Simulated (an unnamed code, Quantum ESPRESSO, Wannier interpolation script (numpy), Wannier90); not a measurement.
# OsRu: spin Hall conductivity from Wannier functions

How well does OsRu turn a charge current into a spin current?

Program: the unnamed code. Level of theory: PBE, plane waves, spinors with spin–orbit coupling; Wannier interpolation. Results are calculated unless marked as measured.

Report form: the programs' logs are mostly left out.

### Step 1. The starting structure

It takes space group P-6m2 (No. 187, hexagonal). Conventional cell: a = 2.727 Å, b = 2.727 Å, c = 4.300 Å, α = 90.00°, β = 90.00°, γ = 120.00°. Nearest to Ru lie 6 Os at 2.66 Å and 6 Ru at 2.73 Å. Os has 6 Ru at 2.66 Å and 6 Os at 2.73 Å nearest. Farther neighbours are not listed.

The cell is taken from the Materials Project. The cell comes from a database of computed structures and need not be a phase that has been made.

### Step 2. Self-consistent run

A spin Hall current needs spin–orbit coupling here, so the states are spinors from the start. The run fixes the density and the energy scale for the windows of the Wannier step. A path through the zone is solved too, as a test for the model.

Contents of input.yaml:

```yaml
crystal:
  lattice:
    - [2.7270104592, 0.0, 0.0]
    - [-1.3635052296, 2.3616603341, 0.0]
    - [0.0, 0.0, 4.30032006]
  atoms:
    - { symbol: Ru, position: [0.33333333, 0.66666667, 0.0] }
    - { symbol: Os, position: [0.66666667, 0.33333333, 0.5] }
kpoints:
  mp_grid: { grid: [9, 9, 5] }
  band_path:
    path:
      - [0.0, 0.0, 0.0]
      - [0.5, 0.0, 0.0]
      - [0.3333333333, 0.3333333333, 0.0]
      - [0.0, 0.0, 0.0]
      - [0.0, 0.0, 0.5]
      - [0.5, 0.0, 0.5]
    npoints: 15
scf:
  occupations: { method: fermi_dirac, width: 0.05 }
  n_extra_bands: 22
  max_iter: 120
  mixing: { preconditioner: resta }
  convergence: { dr2_threshold: 1.0e-08 }
hamiltonian:
  xc: pbe
  pseudopotentials: { kind: nc_fr }
magnetization:
  noncollinear: true
  spin_orbit: true
basis:
  ecutwfc: 910.0
output:
  write_bands: true
  eigenvalues: true
checkpoint:
  write: ck
```

Started as:

```bash
$ dft run input.yaml --threads 2 --pin off --max-ram 6144MiB --backend cpu --events-out ev --progress --plain --runs-dir out
```

Wall time 32 s (2 threads of Arm Neoverse V2, shared host); peak memory 0.55 GiB.

This step gave:

- Fermi energy: 24.96 eV

The run, held to time reversal, converged; its Fermi energy lies at 24.96 eV on this program's zero.

The cutoff lies under the one recommended for these potentials, to save time; total energies need not be converged at it.

### Step 3. Overlaps and projections

The dense sums are done on a tight-binding model made from this coarse mesh. The frozen window covers the Fermi energy, where the model has to be best; the outer window reaches high to give the trial orbitals states to project on.

Trial orbitals: Ru 5s, Ru 5p, Ru 4d, Os 6s, Os 6p and Os 5d (36 spinor functions). The windows are counted from the Fermi energy of the run before: outer to 43.1 eV above it, frozen to 3.0 eV.

input.yaml, the sections that differ from step 2:

```yaml
kpoints:
  mp_grid: { grid: [9, 9, 5] }
checkpoint:
  read: ck
  post_process_only: true
output:
  wannier:
    kmesh: [6, 6, 3]
    projections:
      - { species: Ru, l: s, shell: 5 }
      - { species: Ru, l: p, shell: 5 }
      - { species: Ru, l: d, shell: 4 }
      - { species: Os, l: s, shell: 6 }
      - { species: Os, l: p, shell: 6 }
      - { species: Os, l: d, shell: 5 }
    seedname: w
    disentanglement: { window: [14.99, 68.11], frozen_window: [14.99, 27.96] }
# crystal, scf, hamiltonian, magnetization, basis: as in step 2
```

Elapsed: 78 s, on 2 threads; peak memory 1.3 GiB.

The run warns that some states missed the solver's threshold; the test on the path below shows whether that reached the model.

The run wrote the overlaps, projections and energies for the next step.

### Step 4. Sums over the zone

The spin Berry curvature peaks sharply where spin–orbit coupling splits states near the Fermi energy, so the sum is repeated on finer meshes, and a temperature smooths the occupation step.

A script picks the subspace from the projections, lowers the spread by a short descent, and takes spin and orbital operators from the orthonormalised projections. Pairs of states closer than 0.02 eV are damped in the spin and orbital sums (the key broadening serves the optics alone). Meshes are rounded to multiples of the Wannier mesh, and the results are averaged over the point group, which imposes its zeros and equalities. The tops of the windows are set anew from the energies on the Wannier mesh. 

Contents of berry.in:

```
seed = w
model = projections
fermi_energy = 24.96276
temperature = 300
threads = 2
electrons = 16
meshes = 24 24 12  54 54 27  78 78 39
reduce_mesh = true
outer_window = 14.99 67.99
frozen_window = 14.99 27.96
subspace_iterations = 15
spread_steps = 150
start = atomic
broadening = 0.2
plane = -0.0 -0.5 -0.5  0 1 0  0 0 1
plane_points = 61
node_window = 0.2
node_mesh = 14
bands_file = bands.tsv
path = 0 0 0  0.5 0 0  0.33333333 0.33333333 0  0 0 0  0 0 0.5  0.5 0 0.5
check_window = 1.5
```

Started as:

```bash
$ python berry.py berry.in
```

Wall time 81 s (2 threads); peak memory 0.55 GiB; 2 min of CPU time.

Counting electrons on the dense mesh moves the Fermi energy by -72 meV from the typed one; the mesh and smearing of the self-consistent run and the miss of the model all enter. All sums of the script use the moved value.

The model follows the run's bands within 1.5 eV of the Fermi energy to 23 meV r.m.s. and 194 meV at worst, inside the 50 and 400 meV that were set as limits.

Wannier model against the run's bands. Electronic bands along the path, in eV, zero at the Fermi level of the self-consistent run; # counts the bands kept:

```csv
point,#13,#14,#15,#16,#17,#18,#19,#20
Γ,-1.86,-1.86,-1.62,-1.62,-1.38,-1.38,0.49,0.49
0.47 of the way,-1.80,-1.79,-1.26,-1.26,-0.93,-0.92,-0.52,-0.50
M,-1.72,-1.72,1.31,1.31,2.11,2.11,2.56,2.56
0.47 of the way,-1.64,-1.60,1.21,1.22,1.62,1.71,2.00,2.03
K,-1.30,-1.23,0.80,1.07,1.18,1.38,1.70,1.75
0.47 of the way,-1.91,-1.77,-0.86,-0.82,0.08,0.14,1.13,1.16
Γ,-1.86,-1.86,-1.62,-1.62,-1.38,-1.38,0.49,0.49
0.53 of the way,-2.36,-2.35,-1.66,-1.62,-0.67,-0.66,-0.64,-0.46
A,-2.87,-2.87,-2.77,-2.76,0.32,0.33,0.42,0.42
0.53 of the way,-1.73,-1.72,-1.60,-1.59,0.58,0.59,0.76,0.77
L,-0.14,-0.14,0.30,0.31,1.42,1.42,2.39,2.39
```

The same for DFT:

```csv
point,#13,#14,#15,#16,#17,#18,#19,#20
Γ,-1.86,-1.86,-1.62,-1.62,-1.38,-1.38,0.49,0.49
M,-1.72,-1.72,1.31,1.31,2.11,2.11,2.56,2.56
K,-1.30,-1.23,0.80,1.07,1.18,1.38,1.70,1.75
Γ,-1.86,-1.86,-1.62,-1.62,-1.38,-1.38,0.49,0.49
A,-2.88,-2.88,-2.82,-2.82,0.33,0.33,0.42,0.42
L,-0.16,-0.16,0.28,0.28,1.43,1.43,2.39,2.39
```

On the meshes from coarse to fine the spin Hall component z:xy at 300 K reads -188, -110 and -142 (hbar/e) S/cm. The last step changes it by about 22 %, so the sum is not converged.

T = 300 K, mesh [78, 78, 39]. Table of spin Hall conductivity by shift of the Fermi energy, zero at the neutral filling; values in (hbar/e) S/cm:

```csv
shift of the Fermi energy (eV),z:xy,x:yz,y:zx
-1.50,-522,228,-1025
-1.40,-479,301,-833
-1.35,-458,361,-772
-1.25,-424,547,-657
-1.20,-424,625,-704
-1.10,-365,842,-812
-1.00,-370,1000,-682
-0.95,-420,882,-679
-0.85,-492,672,-772
-0.75,-482,501,-528
-0.70,-470,401,-487
-0.60,-445,174,-367
-0.55,-426,75.1,-443
-0.45,-399,-8.7,-444
-0.35,-357,-93.4,-410
-0.30,-330,-108,-370
-0.20,-263,-46.2,-420
-0.10,-188,54.2,-279
-0.05,-160,141,-285
0.00,-142,215,-302
0.05,-119,180,-210
0.10,-103,193,-116
0.20,-78.7,205,-173
0.30,-50.6,190,22
0.35,-43.6,127,26.6
0.45,-14.8,-38.1,-130
0.55,76.8,-264,-53.9
0.60,90.9,-315,-97.2
0.70,170,-490,-469
0.75,194,-632,-666
0.85,194,-1104,-902
0.95,263,-1506,-821
1.00,308,-1773,-667
1.10,486,-1788,-331
1.20,744,-1870,-121
1.25,833,-1975,-88.9
1.35,1060,-1442,-166
1.40,1229,-1169,-265
1.50,1507,-479,-165
```

Sign(Ω) log10(1 + |Ω|/Å²), Ω along x of the filled states over k along [0.0, 1.0, 0.0] and k along [0.0, 0.0, 1.0].

Ten even steps from '0' (-1.10) to '9' (1.10), each cell a mean:
```
405555554444444444445554555576
645666555444443334445555566666
666776655433323322334555677666
556777654333222222233456777655
445478744443333333334457874544
445569834444333333344437854544
455569935444433334444537855555
555558945544444444444559955555
555558855544556655444559855555
555557755554566455545558755555
555556555544456355554556644445
445553354444446445544443344444
444442144444445434544442244444
444441044455443345554451144444
444440044555555555554450144444
444441254555566665555462034444
554441265555666666555561034455
554521255566666666655551125455
443222345667777777766543222344
333223444566775566665443322333
333334444455566655554444333454
324444444455555555555444444495
```
Columns: k along [0.0, 1.0, 0.0] from -0.5 to 0.5; rows upwards: k along [0.0, 0.0, 1.0] from -0.5 to 0.5.

Touching points found near the Fermi energy:

```csv
k1,k2,k3,lower band of the model,E - EF (eV),Chern number (0: line or unresolved)
0.4439,0.4472,-0.3335,15,0.19,0
0.3777,-8.00e-4,-0.3448,15,-0.108,0
0.307,0.076,-0.019,15,0.192,0
-0.0067,0.0407,0.4022,18,0.154,0
-0.1122,-0.4459,0.337,15,0.16,0
-0.437,-0.1259,-0.353,15,0.033,0
-0.1368,-0.4324,-0.3673,15,-0.07,0
0.1181,0.4413,0.3442,15,0.107,0
-0.4404,-0.4454,-0.3433,15,0.127,0
-0.3519,0.2784,0.0335,15,-0.188,0
0.4393,0.1229,-0.3521,15,0.048,0
```

Lorentzian half width 0.2 eV; sound only where both levels lie in the frozen window. The interband conductivity by photon energy:

```csv
photon energy (eV),Re xx = Re yy (S/cm),Re zz (S/cm)
0.000,1967,2498
0.200,2153,2821
0.400,2471,3422
0.600,2640,4353
0.800,2832,5811
1.000,3127,6825
1.200,3639,7200
1.400,4632,6927
1.600,6081,7103
1.800,8002,8196
2.000,10809,10082
2.200,13662,12058
2.400,15692,13071
2.600,16079,12569
2.800,15122,11501
3.000,13933,10627
3.200,13404,10357
3.400,13520,10465
3.600,13963,10742
3.800,13639,10917
4.000,12142,10993
4.200,10694,11071
4.400,9459,11401
4.600,8483,11135
4.800,7747,9435
5.000,7423,7858
5.200,7152,6818
5.400,6746,6170
5.600,6167,5687
5.800,5508,5243
6.000,5004,4898
```

### Step 5. A changed input

The frozen window is ended under the Fermi energy on purpose, to show what it protects.

Contents of berry.in:

```
seed = w
model = projections
fermi_energy = 24.96276
temperature = 300
threads = 2
electrons = 16
meshes = 24 24 12  54 54 27
reduce_mesh = true
outer_window = 14.99 67.99
subspace_iterations = 15
spread_steps = 150
start = atomic
broadening = 0.2
frozen_window = 14.99 24.46
bands_file = bands.tsv
path = 0 0 0  0.5 0 0  0.33333333 0.33333333 0  0 0 0  0 0 0.5  0.5 0 0.5
check_window = 1.5
```

Started as:

```bash
$ python berry.py berry.in
```

It took 45 s on 2 threads; peak memory 0.55 GiB; 63 s of CPU time.

Read from the output:

| Quantity | Value |
| --- | --- |
| gauge-invariant spread | 30.38 Å² |
| miss along the path near the Fermi energy, r.m.s. | 0.04370 eV |
| miss along the path near the Fermi energy, largest | 0.1672 eV |
| total spread | 39.65 Å² |

The miss along the path goes from 23 to 44 meV r.m.s. This model isn't held to the run's states at the Fermi energy, so its sums don't count.

### Step 6. A changed input

One choice of the model is changed to see whether the results hang on it: a narrow outer window.

berry.in, as its differences from that of step 5:

```diff
@@ -8,3 +8,3 @@
 reduce_mesh = true
-outer_window = 14.99 67.99
+frozen_window = 14.99 27.96
 subspace_iterations = 15
@@ -13,3 +13,3 @@
 broadening = 0.2
-frozen_window = 14.99 24.46
+outer_window = 14.99 47.55
 bands_file = bands.tsv
```

Started as:

```bash
$ python berry.py berry.in
```

Run time: 44 s. Hardware: 2 threads; peak memory 0.55 GiB; 62 s of CPU time.

Read from the output:

```yaml
gauge_invariant_spread: 42.89 Å²
miss_along_the_path_near_the_fermi_energy_r_m_s: 0.03145 eV
miss_along_the_path_near_the_fermi_energy_largest: 0.1593 eV
total_spread: 77.32 Å²
```

On the same mesh the spin Hall value goes from -110 to -274 (hbar/e) S/cm, a change of 149 %, on a mesh that isn't converged, so noise and choice aren't told apart.

### Step 7. Summary of results

```
spin Hall conductivity z:xy (spin:current,field) at 300 K                       : -142 (hbar/e) S/cm
orbital Hall conductivity z:xy at 300 K, atom-centred L of all projected shells : 5820 (hbar/e) S/cm
Wannier functions                                                               : 36, miss along the path 23 meV r.m.s. near the Fermi energy
```

In words: The spin Hall conductivity z:xy is -142 (hbar/e) S/cm (in doubt, see below). Within ±1.0 eV this spin Hall component is largest in size, about -492, with the Fermi energy shifted by -0.85 eV, and it changes sign in that range; away from zero shift the mesh wasn't checked. The largest component of the tensor is another one, x:zy with 302 on the last mesh and 158 on the one before. In doubt: the spin Hall value (not converged in the mesh; on the coarsest mesh the averaging over the point group removed a part that isn't small against it). The curvature on the map reaches about 112 Å². Only the intrinsic part is computed; wherever there are carriers, scattering adds side-jump and skew parts of either sign. The cell comes from a database of computed structures and need not be a phase that has been made.

[Logs and program files are shortened in this print: banners, set-up blocks, solver, clock and traceback lines can be left out without a mark of their own.]

[Logs are printed without paths, hosts, clocks, repeated set-up lines and the standing remarks that a program may print on its own settings, such as how far it seeks lower states.]

[Hosts, paths, dates, database ids (printed as entryN), source tags and the programs' standing remarks are cut or masked in the printed files.]

[Where a cell is said to come from a database of computed structures, the database is the Materials Project.]

[Lattice constants of own cells that a recipe calls measured were typed without a cited source.]

[This study's Quantum ESPRESSO runs used version 7.5.]
